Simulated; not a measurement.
## ZrO2 (P2_1/c): V_O, q = 0

One charge state (0) of a vacancy in ZrO2 (P2_1/c), run in a cell of 384 host atoms with 1 O taken out.

Program: an electronic-structure code. Level of theory: plane-wave PAW DFT, PBEsol; relaxation and single points of a defect supercell. Results are calculated unless marked as measured.

Report form: the programs' logs are mostly left out.

## Step 1: The structure

The cell holds 383 atoms: 128 Zr and 255 O. Cell: a = 19.033 Å, b = 17.022 Å, c = 19.033 Å, α = 110.9°, β = 113.6°, γ = 108.3°. It derives from ZrO2 (space group P2_1/c). Nearest the centre at fractional (0.501, 0.478, 0.558): Zr250 at 2.05 Å, Zr4 at 2.06 Å, Zr348 at 2.15 Å, O360 at 2.54 Å, O143 at 2.58 Å, O72 at 2.80 Å, O356 at 2.80 Å, O281 at 2.83 Å.

Known beforehand: the electronic dielectric constant, principal values (5.00, 5.46, 5.47), and the static one, principal values (16.87, 21.49, 23.56), computed on the host (DFPT, PBEsol).

The cell's shortest repeat is 17.0 Å.

## Step 2: Geometry, PBEsol

Each atom starts 0.04 Å or so off its site in a random direction. Forces are taken at the zone centre alone.

Input file q0.relax/input.yaml:

```yaml
crystal:
  lattice:
    - [-6.00460794, 5.21122792, 5.2300441]
    - [4.25120869, -5.21122792, 5.2158191]
    - [6.00460794, 5.21122792, -5.2300441]
  atoms:
    - { symbol: Zr, position: [0.373627, 0.256687, 0.839788] }
    - { symbol: Zr, position: [0.373627, 0.756687, 0.339788] }
    - { symbol: Zr, position: [0.873627, 0.256687, 0.339788] }
    - { symbol: Zr, position: [0.873627, 0.756687, 0.839788] }
    - { symbol: Zr, position: [0.416899, 0.006687, 0.13306] }
    - { symbol: Zr, position: [0.416899, 0.506687, 0.63306] }
    - { symbol: Zr, position: [0.916899, 0.006687, 0.63306] }
    - { symbol: Zr, position: [0.916899, 0.506687, 0.13306] }
[... 36 atom lines left out ...]
    - { symbol: O, position: [0.497564, 0.044337, 0.383249] }
    - { symbol: O, position: [0.497564, 0.544337, 0.883249] }
    - { symbol: O, position: [0.997564, 0.044337, 0.883249] }
    - { symbol: O, position: [0.997564, 0.544337, 0.383249] }
  supercell: [2, 2, 2]
  defects: [{ vacancy: 257 }]
basis:
  ecutwfc: 420
  xc_grid: 2
hamiltonian:
  xc: pbesol
  pseudopotentials: { kind: paw, paw: { folder: soft_1 }, xc_functional: pbe }
kpoints:
  mp_grid: { grid: [1, 1, 1] }
scf:
  occupations: { method: fixed }
  max_iter: 80
output:
  forces: true
  charged_corrections:
    epsilon: [[5.4, 0.0, 0.17], [0.0, 5.46, 0.0], [0.17, 0.0, 5.07]]
    static_epsilon: [[23.33, 0.0, 1.23], [0.0, 21.49, 0.0], [1.23, 0.0, 17.1]]
    defect_position: [0.501218, 0.477831, 0.558376]
relax:
  f_tol: 0.02
  max_steps: 60
  random_displacement: { amplitude: 0.04, seed: 145 }
checkpoint:
  write: "../q0.relax.run"
  compress: false
  write_wavefunctions: true
  write_every: 100000
```

Launch:

```
$ dft run input.yaml --threads 32 --pin off --max-ram 84787MiB --backend cuda --events-out ev --progress --plain --runs-dir out --max-vram 78GiB
```

It took 36 s on 1 × NVIDIA GB200 with 32 threads of Arm Neoverse V2, shared host; peak memory 5.8 GiB; 1.8 min of CPU time.

Relaxation path:

```csv
step,energy less that of the first step (eV),largest force component (eV/Å)
1,0.0000,1.5768
2,-3.4002,0.7955
3,-4.8098,0.0918
4,-4.8249,0.1313
5,-4.8322,0.0832
6,-4.8348,0.0211
7,-4.8350,0.0253
8,-4.8352,0.0300
9,-4.8354,0.0027
10,-4.8354,0.0027
```

The atoms that moved most (Å, from the sites as typed, ahead of the random displacement):

```csv
atom,dx,dy,dz,length
O281,-0.032,-0.060,0.058,0.090
O72,-0.034,-0.042,0.066,0.085
O360,-0.081,0.006,-0.013,0.082
O44,0.025,0.047,-0.014,0.055
O143,0.005,0.035,-0.037,0.051
Zr250,-0.019,-0.021,0.025,0.038
O67,-0.013,0.021,0.028,0.037
O356,0.020,0.011,-0.026,0.034
```

The largest force component ends at 0.0027 eV/Å, within the tolerance of 0.02 eV/Å. The energy fell by 4.84 eV, counted from the randomly displaced start.

Neighbours of the ideal centre at the end:

```csv
atom,distance (Å)
Zr250,2.013
Zr4,2.063
Zr348,2.171
O360,2.463
O143,2.530
O72,2.716
O281,2.761
O356,2.774
O44,2.787
```

## Step 3: Single point

Input file q0.gamma/input.yaml:

```yaml
crystal:
  checkpoint: "../q0.relax.run"
  host: checkpoint
basis:
  ecutwfc: 420
  xc_grid: 2
hamiltonian:
  xc: pbesol
  pseudopotentials: { kind: paw, paw: { folder: soft_1 }, xc_functional: pbe }
kpoints:
  mp_grid: { grid: [1, 1, 1] }
scf:
  occupations: { method: fixed }
  max_iter: 80
output:
  forces: true
  charged_corrections:
    epsilon: [[5.4, 0.0, 0.17], [0.0, 5.46, 0.0], [0.17, 0.0, 5.07]]
    static_epsilon: [[23.33, 0.0, 1.23], [0.0, 21.49, 0.0], [1.23, 0.0, 17.1]]
    defect_position: [0.501218, 0.477831, 0.558376]
  eigenvalues: true
checkpoint:
  read: "../q0.relax.run"
  write: "../q0.gamma.run"
  compress: false
  write_wavefunctions: false
  write_every: 100000
```

It took 3.8 s on 1 × NVIDIA GB200 with 32 threads; peak memory 3.6 GiB; 9.8 s of CPU time.

## Step 4: Single point on the relaxed structure

The energy is taken again at one point at (¼, ¼, ¼), on the same structure. This run also reports how far each state near the gap is spread.

The sampling is now one point at (¼, ¼, ¼).

q0.quarter/input.yaml, as its differences from q0.gamma/input.yaml of step 3:

```diff
@@ -10,3 +10,3 @@
 kpoints:
-  mp_grid: { grid: [1, 1, 1] }
+  mp_grid: { grid: [1, 1, 1], shift: [0.25, 0.25, 0.25] }
 scf:
@@ -21,5 +21,6 @@
   eigenvalues: true
+  eigenstates: { localisation: true }
 checkpoint:
   read: "../q0.relax.run"
-  write: "../q0.gamma.run"
+  write: "../q0.quarter.run"
   compress: false
```

The job ended after 17 s (1 × NVIDIA GB200 with 32 threads; peak memory 4.6 GiB; 4.9 min of CPU time).

Under PBEsol at one point at (¼, ¼, ¼) the largest force component on this structure is 0.01 eV/Å.

From eigenstates.tsv, first k-point; energies on the run's zero. The participation number counts the atoms that a state is spread over, of 383; bands count from 0.

```csv
spin,band,energy (eV),occupation,participation,largest share on,share
both,1527,10.302,2.00,101.9,O213,0.02
both,1528,10.317,2.00,85.3,O90,0.02
both,1529,10.322,2.00,107.2,O118,0.02
both,1530,10.332,2.00,102.4,O262,0.02
both,1531,10.338,2.00,112.1,O191,0.02
both,1532,13.280,2.00,7.5,Zr4,0.21
both,1533,14.124,0.00,191.6,Zr250,0.02
both,1534,14.128,0.00,218.6,Zr202,0.01
both,1535,14.165,0.00,239.6,Zr6,0.01
both,1536,14.170,0.00,245.8,Zr51,0.01
both,1537,14.235,0.00,149.0,Zr250,0.04
```

Under PBEsol at one point at (¼, ¼, ¼), the highest filled state is spread over 8 of 383 atoms, and the lowest empty one, 0.84 eV above it, is spread over 192 of 383 atoms.

## Step 5: Summary of results

```yaml
charge: 0
total_moment: none, the run has no spin polarisation
energy_gained_in_the_first_finished_relaxation_of_this_state_as_set_up: 4.84 eV, from the randomly displaced start
largest_displacement_from_the_ideal_sites: 0.09 Å
atoms_nearest_to_the_centre: Zr 2.01, Zr 2.06, Zr 2.17, O 2.46, O 2.53, O 2.72, O 2.76, O 2.77 Å
highest_filled_state_at_the_first_k_point: spread over 8 of 383 atoms
lowest_empty_state_at_the_first_k_point: 0.84 eV above it, spread over 192 of 383 atoms
```

**Reading.** At charge 0 the cell relaxes by 4.84 eV from its start (a figure that depends in part on that start) in its first finished relaxation; after the last one (PBEsol) atoms stand up to 0.09 Å from the ideal sites; at the first k-point the highest filled state is spread over 8 of 383 atoms and the lowest empty one lies 0.84 eV above it. place-levels (PBEsol) holds charge 0 at 0 μB, and puts (+1/0) at 3.03 eV above the valence top, with a gap of 3.60 eV. The energy fell by 4.835 eV from the randomly displaced start; against the sites as typed, O281 ends farthest off, by 0.09 Å. Filled and empty levels lie under 1 eV apart, and no spin-polarised run was made, so a triplet could lie lower. Keep in mind: one k-point off the zone centre stands for the whole zone; PBEsol makes the gap too small and tends to spread out bound carriers.

[Logs are printed without paths, hosts, clocks, repeated set-up lines and the standing remarks that a program may print on its own settings, such as how far it seeks lower states.]

[Hosts, paths, dates, database ids (printed as entryN), source tags and the programs' standing remarks are cut or masked in the printed files.]

[A defect's name tells the site on which it was built; relaxed atoms can leave that site.]

[For some hosts the program warned that the k-mesh of the response run may be too coarse for force constants and the static dielectric constant; such warnings are not shown here.]
